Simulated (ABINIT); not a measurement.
# A GW chain in ABINIT: BeSe (F-43m)

Aim: the G0W0 gap of BeSe (F-43m) on PBE with spin-orbit coupling, step by step.

Main program and level: ABINIT 10.8.3; PBE and many-body steps on it, plane waves.

This is a report of a sequence of runs, with most program output left out.

The database entry behind the starting cell differs from later determinations by our own check (about 1.3 % short), so it need not match the best structure at ambient conditions.

## Step 1: The starting structure

The structure is cubic, space group F-43m (No. 216). The conventional cell has a = 5.070 Å, b = 5.070 Å, c = 5.070 Å, α = 90.00°, β = 90.00°, γ = 90.00°. Nearest to Be lie 4 Se at 2.20 Å. Nearest to Se lie 4 Be at 2.20 Å. Farther neighbours and most contacts between anions are not listed.

The cell and positions come from the Crystallography Open Database and are kept as given unless a step says otherwise.

## Step 2: Ground state

This step: ABINIT 10.8.3; DFT, PBE with spin-orbit coupling, plane waves, norm-conserving pseudopotentials.

The ground-state density comes first.

run.abi

```
acell 3*1.0 Angstrom
rprim 
  -0.000000000000 2.535000000000 2.535000000000
  2.535000000000 0.000000000000 2.535000000000
  2.535000000000 2.535000000000 -0.000000000000
ntypat 2
znucl 4 34
natom 2
typat 1 2
xred 
  0.000000000000 0.000000000000 0.000000000000
  0.250000000000 0.250000000000 0.250000000000
pp_dirpath "pseudos"
pseudos "Be.upf, Se.upf"
ecut 49
nspinor 2
ngkpt 6 6 6
nshiftk 1
shiftk 0 0 0
kptopt 1
chksymbreak 0
nband 38
occopt 1
tolvrs 1e-10
nstep 60
prtwf 0
optforces 0
optstress 0
indata_prefix "in"
outdata_prefix "out"
tmpdata_prefix "tmp"
```

Started as:

```sh
OMP_NUM_THREADS=1 mpirun -n 4 abinit run.abi > log
```

Wall time 57 s (4 MPI ranks of Arm Neoverse V1, shared host); peak memory 0.38 GiB; 3.8 min of CPU time.

Numbers from this step:

```
total energy               : -9589.5627 eV
gap                        : 2.388 eV
k of the valence top       : 0, 0, 0
k of the conduction bottom : 0.5, 0.5, 0
least direct gap           : 4.555 eV
```

The gap is indirect, with the least direct gap 2.17 eV higher.

## Step 3: Bands along the symmetry lines

Levels along a band path, at the cheap level, show where the edges lie and whether the meshes to come will hold them.

run.abi

```
acell 3*1.0 Angstrom
rprim 
  -0.000000000000 2.535000000000 2.535000000000
  2.535000000000 0.000000000000 2.535000000000
  2.535000000000 2.535000000000 -0.000000000000
ntypat 2
znucl 4 34
natom 2
typat 1 2
xred 
  0.000000000000 0.000000000000 0.000000000000
  0.250000000000 0.250000000000 0.250000000000
pp_dirpath "pseudos"
pseudos "Be.upf, Se.upf"
ecut 49
nspinor 2
iscf -2
irdden 1
kptopt 0
nkpt 26
kpt 
  0.00000000 0.00000000 0.00000000
  -0.12500000 -0.12500000 0.00000000
  -0.25000000 -0.25000000 0.00000000
  -0.37500000 -0.37500000 0.00000000
  -0.50000000 -0.50000000 0.00000000
  -0.46875000 -0.46875000 0.06250000
  -0.43750000 -0.43750000 0.12500000
  -0.40625000 -0.40625000 0.18750000
  -0.37500000 -0.37500000 0.25000000
  -0.37500000 0.00000000 0.37500000
  -0.28125000 0.00000000 0.28125000
  -0.18750000 0.00000000 0.18750000
  -0.09375000 0.00000000 0.09375000
  0.00000000 0.00000000 0.00000000
  0.00000000 0.00000000 0.12500000
  0.00000000 0.00000000 0.25000000
  0.00000000 0.00000000 0.37500000
  0.00000000 0.00000000 0.50000000
  -0.12500000 -0.06250000 0.43750000
  -0.25000000 -0.12500000 0.37500000
  -0.37500000 -0.18750000 0.31250000
  -0.50000000 -0.25000000 0.25000000
  -0.50000000 -0.31250000 0.18750000
  -0.50000000 -0.37500000 0.12500000
  -0.50000000 -0.43750000 0.06250000
  -0.50000000 -0.50000000 0.00000000
istwfk *1
nband 44
nbdbuf 6
tolwfr 1e-08
nstep 40
prtwf 0
prtvol 0
indata_prefix "in"
outdata_prefix "out"
tmpdata_prefix "tmp"
```

Run time: 50 s. Hardware: 4 MPI ranks; peak memory 0.4 GiB.

This step gave:

```
gap                        : 2.388 eV
k of the valence top       : 0, 0, 0
k of the conduction bottom : -0.5, -0.5, 0
least direct gap           : 4.555 eV
```

The gap is 2.388 eV, as in the run before at this level.

Electronic bands along the path, in eV, zero at the top of the highest filled band:

```tsv
point	band 25	band 26	band 27	band 28	band 29	band 30	band 31	band 32
Γ	0.00	0.00	0.00	0.00	4.55	4.55	4.86	4.86
halfway	-1.99	-1.99	-1.79	-1.79	3.60	3.60	5.73	5.73
X	-3.06	-3.06	-2.86	-2.86	2.39	2.39	4.05	4.05
halfway	-3.55	-3.51	-2.83	-2.83	2.89	2.90	4.69	4.72
U	-4.46	-4.35	-2.49	-2.49	3.56	3.58	6.75	6.80
jump to K	-4.46	-4.35	-2.49	-2.49	3.56	3.58	6.75	6.80
halfway	-2.49	-2.46	-0.80	-0.80	5.32	5.33	6.07	6.08
Γ	0.00	0.00	0.00	0.00	4.55	4.55	4.86	4.86
halfway	-0.94	-0.94	-0.68	-0.68	4.49	4.49	5.79	5.79
L	-1.41	-1.41	-1.17	-1.17	4.36	4.36	5.83	5.83
halfway	-3.18	-3.14	-2.15	-2.11	5.35	5.37	5.66	5.72
W	-4.29	-4.10	-3.64	-3.63	6.04	6.05	7.15	7.15
halfway	-3.54	-3.48	-3.30	-3.29	3.64	3.64	5.10	5.13
X	-3.06	-3.06	-2.86	-2.86	2.39	2.39	4.05	4.05
```

## Step 4: Empty states on the mesh, 4×4×4 mesh, 78 bands

The sums over transitions need many empty states on a uniform mesh; this step solves for them.

run.abi

```
acell 3*1.0 Angstrom
rprim 
  -0.000000000000 2.535000000000 2.535000000000
  2.535000000000 0.000000000000 2.535000000000
  2.535000000000 2.535000000000 -0.000000000000
ntypat 2
znucl 4 34
natom 2
typat 1 2
xred 
  0.000000000000 0.000000000000 0.000000000000
  0.250000000000 0.250000000000 0.250000000000
pp_dirpath "pseudos"
pseudos "Be.upf, Se.upf"
ecut 49
nspinor 2
ngkpt 4 4 4
nshiftk 1
shiftk 0 0 0
kptopt 1
chksymbreak 0
iscf -2
irdden 1
istwfk *1
nband 78
nbdbuf 6
tolwfr 1e-09
nstep 60
prtvol 0
indata_prefix "in"
outdata_prefix "out"
tmpdata_prefix "tmp"
```

Elapsed: 31 s, on 4 MPI ranks; peak memory 0.35 GiB; 2 min of CPU time.

Numbers from this step:

```yaml
gap: 2.388 eV
k_of_the_valence_top: 0, 0, 0
k_of_the_conduction_bottom: 0.5, 0.5, 0
least_direct_gap: 4.555 eV
k_points_computed: 8
lowest_point_of_the_top_converged_band_above_the_valence_top: 34.56 eV
```

On this mesh the gap is 2.388 eV.

## Step 5: Screening, 4×4×4 mesh, 72 bands, screening to 98 eV

The RPA dielectric matrix is built and inverted for each q.

This step: RPA screening on PBE with spin-orbit coupling, plane waves, norm-conserving pseudopotentials.

run.abi: that of step 4 with these lines changed.

```diff
@@ -21,10 +21,11 @@
 chksymbreak 0
-iscf -2
-irdden 1
 istwfk *1
-nband 78
-nbdbuf 6
-tolwfr 1e-09
-nstep 60
-prtvol 0
+occopt 1
+irdwfk 1
+optdriver 3
+nband 72
+ecuteps 3.6
+inclvkb 0
+awtr 1
+symchi 1
 indata_prefix "in"
```

Run time: 45 s. Hardware: 4 MPI ranks; peak memory 1.2 GiB.

This step gave:

```
ε∞ with local fields, on this mesh, along the program's q direction : 7.883
the same without local fields                                       : 9.092
plasma frequency                                                    : 34.42 eV
plane waves in the screening matrix                                 : 65
```

Local fields lower ε∞ by 13 %. On a Γ-centred mesh this coarse the value itself is usually too large, while a short band sum pulls it down.

## Step 6: Self-energy, 4×4×4 mesh, 72 bands, screening to 98 eV

The self-energy is evaluated for the states that the input lists, and the levels follow from it, in one-shot runs by the linearised quasiparticle equation.

This step: G0W0 on PBE with spin-orbit coupling, plane waves, norm-conserving pseudopotentials.

run.abi: that of step 5 with these lines changed.

```diff
@@ -24,8 +24,17 @@
 irdwfk 1
-optdriver 3
+optdriver 4
 nband 72
+gwcalctyp 0
+ecutsigx 49
+symsigma 0
+nkptgw 2
+kptgw 
+  0.0000000000 0.0000000000 0.0000000000
+  0.5000000000 0.5000000000 0.0000000000
+bdgw 
+  25 32
+  25 32
 ecuteps 3.6
-inclvkb 0
-awtr 1
-symchi 1
+irdscr 1
+ppmodel 1
 indata_prefix "in"
```

Wall time 51 s (4 MPI ranks); peak memory 1.4 GiB.

Numbers from this step:

| Property | Result |
| --- | --- |
| G0W0 gap on the points computed | 3.131 eV |
| starting gap on the mesh | 2.388 eV |
| k of the valence top | 0, 0, 0 |
| k of the conduction bottom | 0.5, 0.5, 0 |
| Z at the valence top | 0.819 |
| Z at the conduction bottom | 0.834 |
| least direct G0W0 gap on the computed points | 5.614 eV |

The gap on the mesh goes from 2.39 eV to 3.13 eV, a correction of +0.74 eV.

Limits: finite bands, cutoff and mesh; screening head approximate; coarse k mesh. v1 is the top filled band, c1 the lowest empty one. Levels before and after the correction, in eV, zero at the valence-band top of each column:

```tsv
	conduction bottom	valence top
Kohn-Sham	2.39	0.00
G0W0	3.13	0.00
```

```tsv
	level	energy (eV)
Kohn-Sham	Γ v3-v1	0.000
Kohn-Sham	Γ c1-c2	4.555
Kohn-Sham	Γ c3	4.857
Kohn-Sham	(0.5 0.5 0) v3	-3.055
Kohn-Sham	(0.5 0.5 0) v2-v1	-2.861
Kohn-Sham	(0.5 0.5 0) c1-c2	2.388
Kohn-Sham	(0.5 0.5 0) c3	4.047
G0W0	Γ v3-v1	0.000
G0W0	Γ c1-c2	5.614
G0W0	Γ c3	6.119
G0W0	(0.5 0.5 0) v3	-3.381
G0W0	(0.5 0.5 0) v2-v1	-3.207
G0W0	(0.5 0.5 0) c1-c2	3.131
G0W0	(0.5 0.5 0) c3	5.028
```

## Step 7: Where the time went

Times are wall times on 4 MPI ranks of Arm Neoverse V1, shared host, good to a factor of about two.

```tsv
step	time	share	memory (GiB)
ground state	57 s	25 %	0.38
bands along the symmetry lines	50 s	21 %	0.4
empty states on the mesh	31 s	13 %	0.35
screening	45 s	19 %	1.2
self-energy	51 s	22 %	1.4
```

## Step 8: What came out

- PBE gap: 2.39 eV, indirect
- G0W0 gap on the mesh: 3.13 eV
- GW settings: 4×4×4 mesh, 72 bands, screening to 98 eV, Godby-Needs plasmon pole
- known limits: not at the basis limit; screening head approximate; coarse k mesh

**Reading.** G0W0 moves the gap on the mesh from 2.39 eV to 3.13 eV (+0.74 eV), with Z of 0.82 and 0.83 at the edges. Local fields lower the RPA ε∞ on this mesh from 9.09 to 7.88; a Γ-centred mesh this coarse tends to raise both, most where the direct gap is narrow, while a short band sum lowers them. Only 2 of the mesh's irreducible points were corrected, so a valley elsewhere could overtake. Bands and cutoff are finite, so the gap is not at the basis limit. The miss can reach some tenths of an eV and take either sign; the mesh is an error of its own. In the G0W0 run levels were corrected at 2 k points alone, so a gap called «on the mesh» is the least over those, and an edge elsewhere would be missed. The 4×4×4 mesh is coarse for this cell, which bears on the long-range parts of exchange and screening. The long-wavelength limit of the screening leaves out the non-local commutator, which shifts ε∞.

[Paths, hosts, dates, memory and timing lines, banners, echoed tables and standing remarks are left out of the program output.]

[Logs are printed without paths, hosts, clocks, repeated set-up lines and the standing remarks that a program may print on its own settings, such as how far it seeks lower states.]

[Runs of the session that timed out or met a known fault of the program may be left out.]

[Hosts, paths, dates, database ids (printed as entryN), source tags and the programs' standing remarks are cut or masked in the printed files.]

[G0W0 gaps are taken among the corrected bands and points alone; a level outside them can change the order at an edge.]

[Where the unnamed code stands beside ABINIT at settings called matched, ABINIT's density can come from a denser mesh and the files from another edition; pairs whose starting gaps differed by over 0.03 eV were left out, so agreement reads better than it is.]
